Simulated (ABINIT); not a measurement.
# A GW run on Cs2SnBr6 (Fm-3m) in ABINIT, with inputs changed, part 2 of 2

Aim: change inputs of a GW run on Cs2SnBr6 (Fm-3m) and see what moves.

ABINIT 10.8.3; LDA and many-body steps on it, plane waves. Known limits of the many-body steps: not at the basis limit; no spin-orbit coupling; coarse k mesh.

So far. Step 3 (Base): The gap on the mesh goes from 1.19 eV to 3.79 eV, a correction of +2.60 eV. Step 5 (Broadening of the poles): Against G0W0 in ABINIT (2×2×2 mesh, 177 bands, screening to 87.1 eV, Godby-Needs plasmon pole), the gap moves by +0.000 eV.

## Step 6: Smaller part of the screening matrix

Level of this step: G0W0 on LDA, plane waves, norm-conserving pseudopotentials (ABINIT).

The input, run.abi:

```
acell 3*1.0 Angstrom
rprim 
  0.000000000000 5.413250000000 5.413250000000
  5.413250000000 0.000000000000 5.413250000000
  5.413250000000 5.413250000000 -0.000000000000
ntypat 3
znucl 55 50 35
natom 9
typat 1 1 2 3 3 3 3 3 3
xred 
  0.750000000000 0.750000000000 0.750000000000
  0.250000000000 0.250000000000 0.250000000000
  0.000000000000 0.000000000000 0.000000000000
  0.241468260057 0.241468260057 0.758531739943
  0.758531739943 0.758531739943 0.241468260057
  0.758531739943 0.241468260057 0.241468260057
  0.241468260057 0.758531739943 0.241468260057
  0.241468260057 0.758531739943 0.758531739943
  0.758531739943 0.241468260057 0.758531739943
pp_dirpath "pseudos"
pseudos "Cs.upf, Sn.upf, Br.upf"
ecut 38
ngkpt 2 2 2
nshiftk 1
shiftk 0 0 0
kptopt 1
chksymbreak 0
istwfk *1
occopt 1
irdwfk 1
optdriver 4
nband 177
gwcalctyp 0
ecutsigx 38
symsigma 1
nkptgw 1
kptgw 
  0.0000000000 0.0000000000 0.0000000000
bdgw 
  69 73
ecuteps 1.6
irdscr 1
ppmodel 1
indata_prefix "in"
outdata_prefix "out"
tmpdata_prefix "tmp"
```

The run is started by

```sh
$ OMP_NUM_THREADS=1 mpirun -n 4 abinit run.abi > log
```

The log of the run:

```text
.Version 10.8.3 of ABINIT. v10.8.2 released Aug 2026.

 Symmetries : space group Fm -3 m (#225); Bravais cF (face-center cubic)
[... echo of the input left out ...]
== DATASET  1 ==================================================================
-   mpi_nproc: 4, omp_nthreads: 1 (-1 if OMP is not activated)

--- !DatasetInfo
iteration_state: {dtset: 1, }
dimensions: {natom: 9, nkpt: 3, mband: 177, nsppol: 1, nspinor: 1, nspden: 1, mpw: 23973, }
cutoff_energies: {ecut:  38.0, pawecutdg:  -1.0, }
electrons: {nelect:   1.42000000E+02, charge:   0.00000000E+00, occopt:   1.00000000E+00, tsmear:   1.00000000E-02, }

 SIGMA: Calculation of the GW corrections

 Based on a program developped by R.W. Godby, V. Olevano, G. Onida, and L. Reining.
 Incorporated in ABINIT by V. Olevano, G.-M. Rignanese, and M. Torrent.
.Using double precision arithmetic ; gwpc =  8

[... cell and pseudopotentials left out ...]
--------------------------------------------------------------------------------

 ==== K-mesh for the wavefunctions ====
 Number of points in the irreducible wedge :     3
[... list of points left out ...]
 Together with 48 symmetry operations and time-reversal symmetry
 yields     8 points in the full Brillouin Zone.

 ==== Q-mesh for screening function ====
 Number of points in the irreducible wedge :     3
[... list of points left out ...]
 Together with 48 symmetry operations and time-reversal symmetry
 yields     8 points in the full Brillouin Zone.

 vcoul_init : cutoff-mode = AUXILIARY_FUNCTION
 q-points for optical limit:   1
     1)      0.000010    0.000020    0.000030
 setmesh: FFT mesh size selected  =    81x   81x   81
          total number of points  =       531441

 Number of electrons calculated from density =  142.0000; Expected =  142.0000
[...]
number of q-points in IBZ                           3
 number of symmetry operations                      48
 number of k-points in BZ                            8
 number of q-points in BZ                            8
 number of frequencies for dSigma/dE                 9
 frequency step for dSigma/dE [eV]                0.25
 number of omega for Sigma on real axis              0
 max omega for Sigma on real axis  [eV]           0.00
 zcut for avoiding poles [eV]                     0.10

 EPSILON^-1 parameters (SCR file):
 dimension of the eps^-1 matrix on file            561
 dimension of the eps^-1 matrix used               181
 number of plane-waves for wavefunctions         23973
 number of bands                                   177
 number of q-points in IBZ                           3
 number of frequencies                               2
 number of real frequencies                          1
 number of imag frequencies                          1

 matrix elements of self-energy operator (all in [eV])

 Perturbative Calculation

--- !SelfEnergy_ee
iteration_state: {dtset: 1, }
kpoint     : [   0.000,    0.000,    0.000, ]
spin       : 1
KS_gap     :    1.186
QP_gap     :    3.763
Delta_QP_KS:    2.577
data: !SigmaeeData |
     Band     E0 <VxcDFT>   SigX SigC(E0)      Z dSigC/dE  Sig(E)    E-E0       E
       69   0.881 -15.261 -19.874   2.990   0.817  -0.225 -16.587  -1.326  -0.446
       70   0.881 -15.261 -19.874   2.990   0.817  -0.225 -16.587  -1.326  -0.446
       71   0.881 -15.261 -19.874   2.990   0.817  -0.225 -16.587  -1.326  -0.446
       72   2.067 -13.645 -10.598  -1.551   0.836  -0.196 -12.395   1.251   3.318
       73   5.656  -8.298  -3.987  -2.854   0.860  -0.163  -7.045   1.253   6.909

== END DATASET(S) ==============================================================
================================================================================

 -outvars: echo values of variables after computation  --------
           etotal      0.0000000000E+00
            nband         177
             nkpt           3
          spgroup         225
 [... the other variables as echoed above ...]

 Calculation completed.
```

It took 12 s on 4 MPI ranks of Arm Neoverse V1, shared host; peak memory 3.9 GiB; 49 s of CPU time.

Numbers from this step:

```
G0W0 gap on the points computed              : 3.764 eV
starting gap on the mesh                     : 1.186 eV
k of the valence top                         : 0, 0, 0
k of the conduction bottom                   : 0, 0, 0
Z at the valence top                         : 0.817
Z at the conduction bottom                   : 0.836
least direct G0W0 gap on the computed points : 3.764 eV
```

## Step 7: Scissors in G

Changes to run.abi since step 6:

```diff
@@ -40,5 +40,6 @@
   69 73
-ecuteps 1.6
+ecuteps 3.2
 irdscr 1
 ppmodel 1
+mbpt_sciss 0.5 eV
 indata_prefix "in"
```

The log of the run:

```text
.Version 10.8.3 of ABINIT. v10.8.2 released Aug 2026.

 Symmetries : space group Fm -3 m (#225); Bravais cF (face-center cubic)
[... echo of the input left out ...]
== DATASET  1 ==================================================================
-   mpi_nproc: 4, omp_nthreads: 1 (-1 if OMP is not activated)

--- !DatasetInfo
iteration_state: {dtset: 1, }
dimensions: {natom: 9, nkpt: 3, mband: 177, nsppol: 1, nspinor: 1, nspden: 1, mpw: 23973, }
cutoff_energies: {ecut:  38.0, pawecutdg:  -1.0, }
electrons: {nelect:   1.42000000E+02, charge:   0.00000000E+00, occopt:   1.00000000E+00, tsmear:   1.00000000E-02, }

 SIGMA: Calculation of the GW corrections

 Based on a program developped by R.W. Godby, V. Olevano, G. Onida, and L. Reining.
 Incorporated in ABINIT by V. Olevano, G.-M. Rignanese, and M. Torrent.
.Using double precision arithmetic ; gwpc =  8

[... cell and pseudopotentials left out ...]
--------------------------------------------------------------------------------

 ==== K-mesh for the wavefunctions ====
 Number of points in the irreducible wedge :     3
[... list of points left out ...]
 Together with 48 symmetry operations and time-reversal symmetry
 yields     8 points in the full Brillouin Zone.

 ==== Q-mesh for screening function ====
 Number of points in the irreducible wedge :     3
[... list of points left out ...]
 Together with 48 symmetry operations and time-reversal symmetry
 yields     8 points in the full Brillouin Zone.

 vcoul_init : cutoff-mode = AUXILIARY_FUNCTION
 q-points for optical limit:   1
     1)      0.000010    0.000020    0.000030
 setmesh: FFT mesh size selected  =    81x   81x   81
          total number of points  =       531441

 Number of electrons calculated from density =  142.0000; Expected =  142.0000
[...]
number of symmetry operations                      48
 number of k-points in BZ                            8
 number of q-points in BZ                            8
 number of frequencies for dSigma/dE                 9
 frequency step for dSigma/dE [eV]                0.25
 number of omega for Sigma on real axis              0
 max omega for Sigma on real axis  [eV]           0.00
 zcut for avoiding poles [eV]                     0.10
 scissor energy [eV]                              0.50

 EPSILON^-1 parameters (SCR file):
 dimension of the eps^-1 matrix on file            561
 dimension of the eps^-1 matrix used               561
 number of plane-waves for wavefunctions         23973
 number of bands                                   177
 number of q-points in IBZ                           3
 number of frequencies                               2
 number of real frequencies                          1
 number of imag frequencies                          1

 matrix elements of self-energy operator (all in [eV])

 Perturbative Calculation

--- !SelfEnergy_ee
iteration_state: {dtset: 1, }
kpoint     : [   0.000,    0.000,    0.000, ]
spin       : 1
KS_gap     :    1.186
QP_gap     :    3.839
Delta_QP_KS:    2.653
data: !SigmaeeData |
     Band     E0 <VxcDFT>   SigX SigC(E0)      Z dSigC/dE  Sig(E)    E-E0       E
       69   0.881 -15.261 -19.874   3.089   0.812  -0.232 -16.498  -1.238  -0.357
       70   0.881 -15.261 -19.874   3.089   0.812  -0.232 -16.498  -1.238  -0.357
       71   0.881 -15.261 -19.874   3.089   0.812  -0.232 -16.498  -1.238  -0.357
       72   2.067 -13.645 -10.598  -1.448   0.832  -0.202 -12.230   1.415   3.482
       73   5.656  -8.298  -3.987  -2.788   0.860  -0.163  -6.918   1.380   7.036

== END DATASET(S) ==============================================================
================================================================================

 -outvars: echo values of variables after computation  --------
           etotal      0.0000000000E+00
            nband         177
             nkpt           3
          spgroup         225
 [... the other variables as echoed above ...]

 Calculation completed.
```

The job ended after 21 s (4 MPI ranks; peak memory 4 GiB).

This step gave:

```yaml
g0w0_gap_on_the_points_computed: 3.839 eV
starting_gap_on_the_mesh: 1.186 eV
k_of_the_valence_top: 0, 0, 0
k_of_the_conduction_bottom: 0, 0, 0
z_at_the_valence_top: 0.812
z_at_the_conduction_bottom: 0.832
least_direct_g0w0_gap_on_the_computed_points: 3.839 eV
```

## Step 8: Another k mesh than the file's

Changes to run.abi since step 7:

```diff
@@ -22,3 +22,3 @@
 ecut 38
-ngkpt 2 2 2
+ngkpt 3 3 3
 nshiftk 1
@@ -43,3 +43,2 @@
 ppmodel 1
-mbpt_sciss 0.5 eV
 indata_prefix "in"
```

The log of the run:

```text
.Version 10.8.3 of ABINIT. v10.8.2 released Aug 2026.

 Symmetries : space group Fm -3 m (#225); Bravais cF (face-center cubic)
================================================================================
 Values of the parameters that define the memory need of the present run
     intxc =       0    ionmov =       0      iscf =       7    lmnmax =       8
     lnmax =       8     mgfft =      90  mpssoang =       4    mqgrid =    3278
     natom =       9  nloc_mem =       1    nspden =       1   nspinor =       1
    nsppol =       1      nsym =      48    n1xccc =    2501    ntypat =       3
    occopt =       1   xclevel =       1
-    mband =         177        mffmem =           1         mkmem =           1
       mpw =       24006          nfft =      729000          nkpt =           4
================================================================================
  Rough estimation (10% accuracy) of disk space for files :
================================================================================

--------------------------------------------------------------------------------
------------- Echo of variables that govern the present computation ------------
--------------------------------------------------------------------------------
 -outvars: echo values of preprocessed input variables --------
            acell      1.8897261259E+00  1.8897261259E+00  1.8897261259E+00 Bohr

             bdgw          69      73
      chksymbreak           0
             ecut      3.80000000E+01 Hartree
          ecuteps      3.20000000E+00 Hartree
         ecutsigx      3.80000000E+01 Hartree
          ecutwfn      3.80000000E+01 Hartree
-          fftalg         312
           irdscr           1
           irdwfk           1

              ixc       -1012
[...]
Unit cell volume ucvol=  2.1409220E+03 bohr^3
 Angles (23,13,12)=  6.00000000E+01  6.00000000E+01  6.00000000E+01 degrees

--- Pseudopotential description ------------------------------------------------
- Cs Generated using ONCVPSP code by D. R. Hamann
- 55.00000   9.00000  201201                  znucl, zion, pspdat
12 -1012 3 -1 2328                            pspcod,pspxc,lmax,lloc,mmax
     nproj     2     2     2     2
  pspatm : epsatm=   21.68725381
         --- l  ekb(1:nproj) -->
[...]
pspatm: atomic psp has been read  and splines computed

- Sn Generated using ONCVPSP code by D. R. Hamann
- 50.00000  22.00000  180309                  znucl, zion, pspdat
12 -1012 2 -1 1608                            pspcod,pspxc,lmax,lloc,mmax
     nproj     2     2     2     0
  pspatm : epsatm=   27.51067946
         --- l  ekb(1:nproj) -->
[...]
pspatm: atomic psp has been read  and splines computed

- Br Generated using ONCVPSP code by D. R. Hamann
- 35.00000  17.00000  201210                  znucl, zion, pspdat
12 -1012 2 -1 1084                            pspcod,pspxc,lmax,lloc,mmax
     nproj     2     2     2     0
  pspatm : epsatm=   31.36108882
         --- l  ekb(1:nproj) -->
[...]
1    5.676206    1.013537
             2   -8.884197   -4.038763
 pspatm: atomic psp has been read  and splines computed

   3.67853442E+04                                ecore*ucvol(ha*bohr**3)
--------------------------------------------------------------------------------

--- !ERROR
message: |
    Cannot continue, basic dimensions/parameters reported in the header do not agree with input file.
    Check consistency between the content of the WFK external file and the input file.

--- !ERROR
message: |
    Cannot continue, basic dimensions/parameters reported in the header do not agree with input file.
    Check consistency between the content of the WFK external file and the input file.

--- from the log ---
Cannot continue, basic dimensions/parameters reported in the header do not agree with input file.
    Check consistency between the content of the WFK external file and the input file.
```

Elapsed: 3.8 s, on 4 MPI ranks; peak memory 0.2 GiB.

The run stopped with an error after 3.8 s.

The program's words: Cannot continue, basic dimensions/parameters reported in the header do not agree with input file. Check consistency between the content of the WFK external file and the input file.

The fault put into this input: another k mesh than the file's.

## Step 9: Side by side

Times are wall times on 4 MPI ranks of Arm Neoverse V1, shared host, good to a factor of about two. A run's time includes the screening step that it read.

| run | mesh | bands | screening cutoff (eV) | DFT gap (eV) | gap on the mesh (eV) | direct (eV) | ε∞ used | time |
| --- | --- | --- | --- | --- | --- | --- | --- | --- |
| base | 2×2×2 | 177 | 87.1 | 1.186 | 3.790 | 3.790 | 4.18 | 4.8 min |
| exchange cutoff | 2×2×2 | 177 | 87.1 | 1.186 | 3.789 | 3.789 | 4.18 | 4.8 min |
| broadening of the poles | 2×2×2 | 177 | 87.1 | 1.186 | 3.790 | 3.790 | 4.18 | 4.8 min |
| smaller part of the screening matrix | 2×2×2 | 177 | 43.5 | 1.186 | 3.764 | 3.764 | 4.18 | 4.6 min |
| scissors in G | 2×2×2 | 177 | 87.1 | 1.186 | 3.839 | 3.839 | 4.18 | 4.8 min |

## Step 10: What came out

| Quantity | Value |
| --- | --- |
| base | 3.790 eV |
| exchange cutoff | 3.789 eV |
| broadening of the poles | 3.790 eV |
| smaller part of the screening matrix | 3.764 eV |
| scissors in G | 3.839 eV |
| known limits | not at the basis limit; no spin-orbit coupling; coarse k mesh |

**Reading.** Exchange cutoff: −0.001 eV against base (keys changed: ecutsigx). Broadening of the poles: no change against base (keys changed: zcut). Smaller part of the screening matrix: −0.026 eV against base (keys changed: ecuteps). Scissors in G: +0.049 eV against base (keys changed: mbpt_sciss). Bands and cutoff are finite, so the gap is not at the basis limit. The miss can reach some tenths of an eV and take either sign; the mesh is an error of its own. In the G0W0 runs levels were corrected at 1 k point alone, so a gap called «on the mesh» is the least over those, and an edge elsewhere would be missed. The 2×2×2 mesh is coarse for this cell, which bears on the long-range parts of exchange and screening. The many-body steps are scalar-relativistic: spin-orbit coupling is not in them.

[Paths, hosts, dates, memory and timing lines, banners, echoed tables and standing remarks are left out of the program output.]

[Logs are printed without paths, hosts, clocks, repeated set-up lines and the standing remarks that a program may print on its own settings, such as how far it seeks lower states.]

[Runs of the session that timed out or met a known fault of the program may be left out.]

[Hosts, paths, dates, database ids (printed as entryN), source tags and the programs' standing remarks are cut or masked in the printed files.]

[G0W0 gaps are taken among the corrected bands and points alone; a level outside them can change the order at an edge.]

[Where the unnamed code stands beside ABINIT at settings called matched, ABINIT's density can come from a denser mesh and the files from another edition; pairs whose starting gaps differed by over 0.03 eV were left out, so agreement reads better than it is.]
